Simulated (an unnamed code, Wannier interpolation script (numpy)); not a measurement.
**PbS: Hall response at cheaper and tighter settings**

Cheaper and tighter settings are run for PbS. Which results move, and what do they cost?

Main program and level: unnamed code; LDA, plane waves, spinors with spin–orbit coupling; Wannier interpolation.

## (1) The structure

Symmetry: R3m, No. 160, trigonal system. Conventional cell: a = 4.225 Å, b = 4.225 Å, c = 10.356 Å, α = 90.00°, β = 90.00°, γ = 120.00°. Nearest to Pb lie 6 S at 2.96 to 3.02 Å. Nearest to S lie 6 Pb at 2.96 to 3.02 Å. Farther neighbours and most contacts between anions are not listed.

The cell is taken from the Materials Project. The cell comes from a database of computed structures and need not be a phase that has been made.

## (2) Self-consistent run, the unnamed code

A spin Hall current needs spin–orbit coupling here, so the states are spinors from the start. The run fixes the density and the energy scale for the windows of the Wannier step. A path through the zone is solved too, as a test for the model.

The input, input.yaml:

```yaml
crystal:
  lattice:
    - [2.1126617058, 1.2197458045, 3.4519162518]
    - [-2.1126617058, 1.2197458045, 3.4519162518]
    - [0.0, -2.4394916091, 3.4519162518]
  atoms:
    - { symbol: Pb, position: [0.98056578, 0.98056578, 0.98056578] }
    - { symbol: S, position: [0.47503555, 0.47503555, 0.47503555] }
kpoints:
  mp_grid: { grid: [5, 5, 5] }
  band_path:
    path:
      - [0.0, 0.0, 0.0]
      - [0.5, 0.5, 0.5]
      - [0.7500943234, 0.2499056766, 0.5]
      - [0.5, -0.2499056766, 0.2499056766]
      - [0.5, 0.0, 0.0]
      - [0.0, 0.0, 0.0]
    npoints: 15
scf:
  occupations: { method: fermi_dirac, width: 0.05 }
  n_extra_bands: 8
  max_iter: 120
hamiltonian:
  xc: lda
magnetization:
  noncollinear: true
  spin_orbit: true
output:
  write_bands: true
  eigenvalues: true
checkpoint:
  write: ck
```

Run with:

```console
dft run input.yaml --threads 4 --pin off --max-ram 9216MiB --backend cpu --events-out ev --progress --plain --runs-dir out
```

Numbers of over 12 decimals in the logs are rounded to 6 here.

The log of the run:

```text
scf.n_extra_bands = 8 over 20 filled bands (N_el = 20.0): the run solves 28 bands
Engine: dft, x86_64-unknown-linux-gnu
Pseudopotentials: kind: paw_fr
Pseudopotential: Pb, paw_fr, valence charge 14, recommended cutoff 420 eV (normal), Pb.paw#standard-fr
Pseudopotential: S, paw_fr, valence charge 6, recommended cutoff 420 eV (normal), S.paw#standard-fr
Functional definition: SPW92
[...]
k-point 0: bands = [... 16 lower, 5.7494, 5.7494, 5.7518, 5.7518, 11.0029, 11.0029, 13.4697, 13.4697, ... 4 higher]
  k-point 1: bands = [... 16 lower, 5.8306, 5.8307, 6.2973, 6.3304, 9.7341, 9.7884, 11.2581, 11.3496, ... 4 higher]
  k-point 2: bands = [... 16 lower, 6.0082, 6.0083, 7.1719, 7.2391, 8.1547, 8.1823, 9.5225, 9.5491, ... 4 higher]
  k-point 18: bands = [... 16 lower, 5.5808, 5.5864, 6.4098, 6.4305, 9.0456, 9.1118, 10.3766, 10.4143, ... 4 higher]
[key lines of the parts left out:]
SCF converged after 7 iterations
Magnetization: |M| = 0.0000 μB,  M = (+0.0000, +0.0000, +0.0000) μB
Free energy (F): -12509.594843 eV
Fermi energy:    7.709578 eV
```

Run time: 3.2 s. Hardware: 4 threads of Intel Xeon Platinum 8488C (Sapphire Rapids), shared host; peak memory 0.6 GiB.

Numbers from this step:

```
Fermi energy                      : 7.710 eV
gap, the smaller of mesh and path : 0.031 eV
```

The run, held to time reversal, converged; its Fermi energy lies at 7.71 eV on this program's zero.

## (3) Wannier functions

The dense sums are done on a tight-binding model made from this coarse mesh. The frozen window covers the Fermi energy, where the model has to be best; the outer window reaches high to give the trial orbitals states to project on.

Trial orbitals: Pb 6s, Pb 6p, S 3s and S 3p (16 spinor functions). The windows are counted from 7.61 eV, midway between the highest filled and the lowest empty state of the run before: outer to 10.9 eV above it, frozen to 2.0 eV.

input.yaml, the sections that differ from step 2:

```yaml
kpoints:
  mp_grid: { grid: [5, 5, 5] }
checkpoint:
  read: ck
output:
  wannier:
    kmesh: [3, 3, 3]
    projections:
      - { species: Pb, l: s, shell: 6 }
      - { species: Pb, l: p, shell: 6 }
      - { species: S, l: s, shell: 3 }
      - { species: S, l: p, shell: 3 }
    seedname: w
    disentanglement:
      window: [-5.81, 18.49]
      frozen_window: [-5.81, 9.63]
      conv_tol: 1.0e-07
      mix: 0.5
    minimise: true
    conv_tol: 1.0e-05
    max_iter: 1500
    write_tb: true
# crystal, scf, hamiltonian, magnetization: as in step 2
```

The log of the run:

```text
[...]
Crystal: 2 atoms, lattice volume = 53.372 Å³
Basis set: ecut = 420 eV, 1037 PW (Γ)
Bands: 28, of which v1, the nominal top of the filled ones, is band 20 counted from 1 (19 counted from 0)
Symmetry: 6 space group operations + 6 with time reversal
[...]
k-points: 19 of 125 (time reversal used)
Projection manifold: j_resolved (fully-relativistic pseudo-atomic orbitals)
[...]
WARN: <dir> 206 periodic images of 206 elements of H(R) lie 4.88e-4 to 1.95e-3 Å beyond their element's nearest image, near the 9.77e-4 Å window within which an element is shared among its images; whether they share it moves the interpolated H(k) by 9.8e-2 eV (Frobenius norm, root mean square over the Brillouin zone); at the model's own mesh points H(k) does not change
[key lines of the parts left out:]
SCF converged after 2 iterations
Magnetization: |M| = 0.0000 μB,  M = (+0.0000, +0.0000, +0.0000) μB
Free energy (F): -12509.594843 eV
Fermi energy:    7.709587 eV
```

Elapsed: 2.6 s, on 4 threads; peak memory 0.58 GiB; 8.1 s of CPU time.

Numbers from this step:

| Property | Result |
| --- | --- |
| gauge-invariant spread | 19.37 Å² |
| total spread | 24.21 Å² |
| line searches of the spread | 71 |
| subspace iterations | 20 |
| mean miss of frozen states between mesh points | 0.01145 eV |

The run warns that some states missed the solver's threshold; the test on the path below shows whether that reached the model.

## (4) Interpolation on dense meshes

Now the model is summed over the zone. Several meshes show the convergence; the finer ones use the symmetry of the state to skip equivalent points.

A script picks the subspace from the projections, lowers the spread by a short descent, and takes spin and orbital operators from the orthonormalised projections. Pairs of states closer than 0.02 eV are damped in the spin and orbital sums (the key broadening serves the optics alone). Meshes are rounded to multiples of the Wannier mesh, and the results are averaged over the point group, which imposes its zeros and equalities. The tops of the windows are set anew from the energies on the Wannier mesh. 

The input, berry.in:

```
seed = w
model = projections
fermi_energy = 7.61816
temperature = 300
threads = 4
meshes = 27 27 27  60 60 60  90 90 90
reduce_mesh = true
outer_window = -5.81 16.80
frozen_window = -5.81 9.63
subspace_iterations = 15
spread_steps = 150
start = atomic
broadening = 0.1
plane = -0.5 -0.5 -0.0  1 0 0  0 1 0
plane_points = 61
bands_file = bands.tsv
path = 0 0 0  0.5 0.5 0.5  0.75009432 0.24990568 0.5  0.5 -0.24990568 0.24990568  0.5 -0 -0  0 0 0
check_window = 1.52
```

Run with:

```console
python berry.py berry.in
```

The log of the run:

```text
Wannier interpolation of Berry-phase quantities

 bands 40, functions 16, k-points 27 (3 3 3), neighbours 8
 states in the outer window: 18 to 26; frozen: 10 to 12
 subspace: Omega_I = 20.1036 A^2 after 13 iterations; least singular value of the projections 5.55e-01; spread descent 150 steps; share on the trial orbitals 0.9983
 total spread 25.2941 A^2
   n      centre (A)                     spread (A^2)
   1   -0.5446    0.3308    9.9545     2.0135
   2   -0.5337    0.3360    9.9427     2.0183
   3    0.0264    0.0357   10.8190     2.0627
   4    0.0130    0.0383   10.8192     2.0633
   5    0.5552    0.2696    9.9130     2.0201
   6    0.5635    0.2643    9.9246     2.0209
[...]
sums are averaged over 12 operations of the point group (6 with time reversal)

 bands on the path within 1.52 eV of the Fermi level: miss against the run's own, r.m.s. 119.5 meV, largest 427 meV (380 levels)
 model ready after 1 s

 anomalous Hall conductivity at the Fermi level (S/cm)
   mesh            T = 0: yz          zx          xy    |  T: yz          zx          xy       seconds   points summed
   27   27   27          0.0         0.0         0.0  |         0.0         0.0         0.0       2.6     19683
   60   60   60          0.0         0.0         0.0  |         0.0         0.0         0.0       2.7     21087
   90   90   90          0.0         0.0         0.0  |         0.0         0.0         0.0       8.6     67392
 mesh 27 27 27: spin Hall z:xy x:yz y:zx     192.7     156.6     148.7; orbital      69.3      95.0      20.9; Nernst   0.000   0.000   0.000
 mesh 60 60 60: spin Hall z:xy x:yz y:zx     193.8     166.1     159.0; orbital      65.7      87.5      27.1; Nernst   0.000   0.000   0.000
 mesh 90 90 90: spin Hall z:xy x:yz y:zx     194.3     165.5     156.9; orbital      66.1      88.0      27.4; Nernst   0.000   0.000   0.000
 largest part removed by the averaging on the shifted mesh 27 27 27 (noise of model and mesh): ahc 19, shc 11, ohc 9

 at the Fermi level, T = 300 K: states below 10.004, density of states 0.054 /eV a cell
[...]
plasma energies xx yy zz (eV):    0.858    0.858    0.776
[...]
spin Hall conductivity ((hbar/e) S/cm); rows current, columns field
   x        -1.9        0.0        0.0
             0.0        1.9      165.5
             0.0     -156.9        0.0
   y         0.0        1.9     -165.5
             1.9        0.0        0.0
           156.9        0.0        0.0
   z         0.0      194.3        0.0
          -194.3        0.0        0.0
             0.0        0.0        0.0
 orbital (atom-centred) Hall conductivity ((hbar/e) S/cm); rows current, columns field
   x         0.8        0.0        0.0
             0.0       -0.8       88.0
             0.0      -27.4        0.0
   y         0.0       -0.8      -88.0
            -0.8        0.0        0.0
            27.4        0.0        0.0
   z         0.0       66.1        0.0
           -66.1        0.0        0.0
             0.0        0.0        0.0
 Berry curvature dipole D_ab:   0.0000  -0.0625   0.0000   0.0625   0.0000   0.0000   0.0000   0.0000   0.0000

[...]
curvature map on 61 x 61 points: largest |Omega| x y z (A^2)      118.2      170.6      147.2

 done after 16 s
```

Elapsed: 16 s, on 4 threads; peak memory 0.1 GiB.

The model misses the run's bands near the Fermi energy by more than 50 meV r.m.s. or 400 meV, so its sums are not taken as properties.

This step gave:

```
least singular value of the projections            : 0.5555
miss along the path near the Fermi energy, r.m.s.  : 0.1195 eV
miss along the path near the Fermi energy, largest : 0.4271 eV
```

## (5) Self-consistent run, the unnamed code

The chain is run anew with the self-consistent mesh, the Wannier mesh and the top of the frozen window raised together, so their effects aren't told apart.

input.yaml, the sections that differ from step 3:

```yaml
kpoints:
  mp_grid: { grid: [6, 6, 6] }
  band_path:
    path:
      - [0.0, 0.0, 0.0]
      - [0.5, 0.5, 0.5]
      - [0.7500943234, 0.2499056766, 0.5]
      - [0.5, -0.2499056766, 0.2499056766]
      - [0.5, 0.0, 0.0]
      - [0.0, 0.0, 0.0]
    npoints: 15
output:
  write_bands: true
  eigenvalues: true
checkpoint:
  write: ck
# crystal, scf, hamiltonian, magnetization: as in step 3
```

Run with:

```console
dft run input.yaml --threads 4 --pin off --max-ram 9216MiB --backend cpu --events-out ev --progress --plain --runs-dir out
```

The log of the run:

```text
[...]
Crystal: 2 atoms, lattice volume = 53.372 Å³
Basis set: ecut = 420 eV, 1037 PW (Γ)
Bands: 28, of which v1, the nominal top of the filled ones, is band 20 counted from 1 (19 counted from 0)
Symmetry: 6 space group operations + 6 with time reversal
[...]
k-points: 32 of 216 (time reversal used)
Projection manifold: j_resolved (fully-relativistic pseudo-atomic orbitals)
[...]
k-point 0: bands = [... 16 lower, 5.7429, 5.7429, 5.7455, 5.7455, 11.0050, 11.0050, 13.4721, 13.4721, ... 4 higher]
  k-point 1: bands = [... 16 lower, 5.8002, 5.8003, 6.1430, 6.1708, 10.0344, 10.0941, 11.6629, 11.7626, ... 4 higher]
  k-point 2: bands = [... 16 lower, 5.9452, 5.9453, 6.8940, 6.9502, 8.6207, 8.6258, 9.9504, 9.9988, ... 4 higher]
  k-point 31: bands = [... 16 lower, 6.0455, 6.0455, 7.5028, 7.5028, 7.7607, 7.7607, 9.2684, 9.2684, ... 4 higher]
[key lines of the parts left out:]
SCF converged after 7 iterations
Magnetization: |M| = 0.0000 μB,  M = (+0.0000, +0.0000, +0.0000) μB
Free energy (F): -12509.585557 eV
Fermi energy:    7.634408 eV
```

It took 3.9 s on 4 threads; peak memory 0.63 GiB.

Numbers from this step:

- Fermi energy: 7.634 eV
- gap, the smaller of mesh and path: 0.033 eV

The run, held to time reversal, converged; its Fermi energy lies at 7.63 eV on this program's zero.

Against the run before, the free energy moves by 4.6 meV an atom.

## (6) Overlaps and projections

The Wannier step is made anew for this run.

Trial orbitals: Pb 6s, Pb 6p, S 3s and S 3p (16 spinor functions). The windows are counted from the Fermi energy of the run before: outer to 10.9 eV above it, frozen to 2.2 eV.

input.yaml, the sections that differ from step 5:

```yaml
kpoints:
  mp_grid: { grid: [6, 6, 6] }
checkpoint:
  read: ck
output:
  wannier:
    kmesh: [4, 4, 4]
    projections:
      - { species: Pb, l: s, shell: 6 }
      - { species: Pb, l: p, shell: 6 }
      - { species: S, l: s, shell: 3 }
      - { species: S, l: p, shell: 3 }
    seedname: w
    disentanglement: { window: [-5.82, 18.5], frozen_window: [-5.82, 9.85] }
# crystal, scf, hamiltonian, magnetization: as in step 5
```

The log of the run:

```text
[...]
Crystal: 2 atoms, lattice volume = 53.372 Å³
Basis set: ecut = 420 eV, 1037 PW (Γ)
Bands: 28, of which v1, the nominal top of the filled ones, is band 20 counted from 1 (19 counted from 0)
Symmetry: 6 space group operations + 6 with time reversal
[...]
k-points: 32 of 216 (time reversal used)
Projection manifold: j_resolved (fully-relativistic pseudo-atomic orbitals)
[...]
k-point 0: bands = [... 16 lower, 5.7429, 5.7429, 5.7455, 5.7455, 11.0050, 11.0050, 13.4721, 13.4721, ... 4 higher]
  k-point 1: bands = [... 16 lower, 5.8002, 5.8003, 6.1431, 6.1709, 10.0344, 10.0941, 11.6629, 11.7626, ... 4 higher]
  k-point 2: bands = [... 16 lower, 5.9453, 5.9453, 6.8940, 6.9502, 8.6207, 8.6258, 9.9504, 9.9988, ... 4 higher]
  k-point 31: bands = [... 16 lower, 6.0455, 6.0455, 7.5028, 7.5028, 7.7607, 7.7607, 9.2684, 9.2684, ... 4 higher]
[key lines of the parts left out:]
SCF converged after 2 iterations
Magnetization: |M| = 0.0000 μB,  M = (+0.0000, +0.0000, +0.0000) μB
Free energy (F): -12509.585557 eV
Fermi energy:    7.634415 eV
```

Wall time 3.9 s (4 threads); peak memory 0.61 GiB; 13 s of CPU time.

The run warns that some states missed the solver's threshold; the test on the path below shows whether that reached the model.

The run wrote the overlaps, projections and energies for the next step.

## (7) Sums over the zone

The script again builds its own model from the overlaps and sums it.

The input, berry.in:

```
seed = w
model = projections
fermi_energy = 7.61697
temperature = 300
threads = 4
meshes = 28 28 28  60 60 60  92 92 92
reduce_mesh = true
outer_window = -5.82 16.80
frozen_window = -5.82 10.10
subspace_iterations = 15
spread_steps = 150
start = atomic
broadening = 0.05
plane = -0.5 -0.5 -0.0  1 0 0  0 1 0
plane_points = 61
bands_file = bands.tsv
path = 0 0 0  0.5 0.5 0.5  0.75009432 0.24990568 0.5  0.5 -0.24990568 0.24990568  0.5 -0 -0  0 0 0
check_window = 1.52
```

Run with:

```console
python berry.py berry.in
```

The log of the run:

```text
Wannier interpolation of Berry-phase quantities

 bands 40, functions 16, k-points 64 (4 4 4), neighbours 8
 states in the outer window: 18 to 26; frozen: 10 to 14
 subspace: Omega_I = 21.8694 A^2 after 13 iterations; least singular value of the projections 5.51e-01; spread descent 150 steps; share on the trial orbitals 0.9988
 total spread 27.1330 A^2
   n      centre (A)                     spread (A^2)
   1   -0.2634    0.4836    9.8496     2.2130
   2    0.2370    0.4975    9.8350     2.1890
   3   -0.1758    0.0225   10.7603     2.1930
   4    0.1826    0.0280   10.7676     2.1663
   5    0.6513    0.0441   10.1092     2.1409
   6   -0.6309    0.0300   10.1245     2.2112
[...]
sums are averaged over 12 operations of the point group (6 with time reversal)

 bands on the path within 1.52 eV of the Fermi level: miss against the run's own, r.m.s. 32.8 meV, largest 101 meV (364 levels)
 model ready after 3 s

 anomalous Hall conductivity at the Fermi level (S/cm)
   mesh            T = 0: yz          zx          xy    |  T: yz          zx          xy       seconds   points summed
   28   28   28          0.0         0.0         0.0  |         0.0         0.0         0.0       2.9     21952
   60   60   60          0.0         0.0         0.0  |         0.0         0.0         0.0       3.0     22016
   92   92   92          0.0         0.0         0.0  |         0.0         0.0         0.0       9.8     73984
 mesh 28 28 28: spin Hall z:xy x:yz y:zx     196.0     201.3     205.2; orbital      95.5      91.5      83.5; Nernst   0.000   0.000   0.000
 mesh 60 60 60: spin Hall z:xy x:yz y:zx     198.0     210.7     212.2; orbital      89.1      91.3      82.7; Nernst   0.000   0.000   0.000
 mesh 92 92 92: spin Hall z:xy x:yz y:zx     194.3     207.9     208.7; orbital      93.1      91.1      84.5; Nernst   0.000   0.000   0.000
 largest part removed by the averaging on the shifted mesh 28 28 28 (noise of model and mesh): ahc 11, shc 9, ohc 8

 at the Fermi level, T = 300 K: states below 10.000, density of states 0.006 /eV a cell
[...]
plasma energies xx yy zz (eV):    0.181    0.181    0.173
[...]
spin Hall conductivity ((hbar/e) S/cm); rows current, columns field
   x         3.3        0.0        0.0
             0.0       -3.3      207.9
             0.0     -208.7        0.0
   y         0.0       -3.3     -207.9
            -3.3        0.0        0.0
           208.7        0.0        0.0
   z         0.0      194.3        0.0
          -194.3        0.0        0.0
             0.0        0.0        0.0
 orbital (atom-centred) Hall conductivity ((hbar/e) S/cm); rows current, columns field
   x         3.5        0.0        0.0
             0.0       -3.5       91.1
             0.0      -84.5        0.0
   y         0.0       -3.5      -91.1
            -3.5        0.0        0.0
            84.5        0.0        0.0
   z         0.0       93.1        0.0
           -93.1        0.0        0.0
             0.0        0.0        0.0
 Berry curvature dipole D_ab:   0.0000   0.0089   0.0000  -0.0089   0.0000   0.0000   0.0000   0.0000   0.0000

[...]
curvature map on 61 x 61 points: largest |Omega| x y z (A^2)      681.0      405.2      698.4

 done after 19 s
```

Elapsed: 19 s, on 4 threads; peak memory 0.12 GiB; 66 s of CPU time.

The model follows the run's bands within 1.52 eV of the Fermi energy to 33 meV r.m.s. and 101 meV at worst, inside the 50 and 400 meV that were set as limits.

On the meshes from coarse to fine the spin Hall component z:xy at 300 K reads 196, 198 and 194 (hbar/e) S/cm. The last step changes it by about 2 %, so at the Fermi energy the sum has settled for this model.

## (8) Self-consistent run, the unnamed code

The chain is run anew with the self-consistent mesh, the Wannier mesh and the top of the frozen window raised together, so their effects aren't told apart.

input.yaml, the sections that differ from step 6:

```yaml
kpoints:
  mp_grid: { grid: [8, 8, 8] }
  band_path:
    path:
      - [0.0, 0.0, 0.0]
      - [0.5, 0.5, 0.5]
      - [0.7500943234, 0.2499056766, 0.5]
      - [0.5, -0.2499056766, 0.2499056766]
      - [0.5, 0.0, 0.0]
      - [0.0, 0.0, 0.0]
    npoints: 15
output:
  write_bands: true
  eigenvalues: true
checkpoint:
  write: ck
# crystal, scf, hamiltonian, magnetization: as in step 6
```

Run with:

```console
dft run input.yaml --threads 4 --pin off --max-ram 9216MiB --backend cpu --events-out ev --progress --plain --runs-dir out
```

The log of the run:

```text
[...]
Crystal: 2 atoms, lattice volume = 53.372 Å³
Basis set: ecut = 420 eV, 1037 PW (Γ)
Bands: 28, of which v1, the nominal top of the filled ones, is band 20 counted from 1 (19 counted from 0)
Symmetry: 6 space group operations + 6 with time reversal
[...]
k-points: 65 of 512 (time reversal used)
Projection manifold: j_resolved (fully-relativistic pseudo-atomic orbitals)
[...]
k-point 0: bands = [... 16 lower, 5.7539, 5.7539, 5.7565, 5.7565, 11.0066, 11.0066, 13.4727, 13.4727, ... 4 higher]
  k-point 1: bands = [... 16 lower, 5.7869, 5.7870, 5.9858, 6.0068, 10.3930, 10.4523, 12.1979, 12.3040, ... 4 higher]
  k-point 2: bands = [... 16 lower, 5.8775, 5.8776, 6.5325, 6.5737, 9.2932, 9.3334, 10.7077, 10.7844, ... 4 higher]
  k-point 64: bands = [... 16 lower, 6.0571, 6.0571, 7.5053, 7.5053, 7.7685, 7.7685, 9.2695, 9.2695, ... 4 higher]
[key lines of the parts left out:]
SCF converged after 7 iterations
Magnetization: |M| = 0.0000 μB,  M = (+0.0000, +0.0000, +0.0000) μB
Free energy (F): -12509.582176 eV
Fermi energy:    7.639737 eV
```

Run time: 5.5 s. Hardware: 4 threads; peak memory 0.69 GiB; 20 s of CPU time.

Numbers from this step:

```yaml
fermi_energy: 7.640 eV
gap_the_smaller_of_mesh_and_path: 0.03 eV
```

The run, held to time reversal, converged; its Fermi energy lies at 7.64 eV on this program's zero.

Against the run before, the free energy moves by 1.7 meV an atom.

[end of part 1 of 2]

[Logs and program files are shortened in this print: banners, set-up blocks, solver, clock and traceback lines can be left out without a mark of their own.]

[Logs are printed without paths, hosts, clocks, repeated set-up lines and the standing remarks that a program may print on its own settings, such as how far it seeks lower states.]

[Hosts, paths, dates, database ids (printed as entryN), source tags and the programs' standing remarks are cut or masked in the printed files.]

[Where a cell is said to come from a database of computed structures, the database is the Materials Project.]

[Lattice constants of own cells that a recipe calls measured were typed without a cited source.]
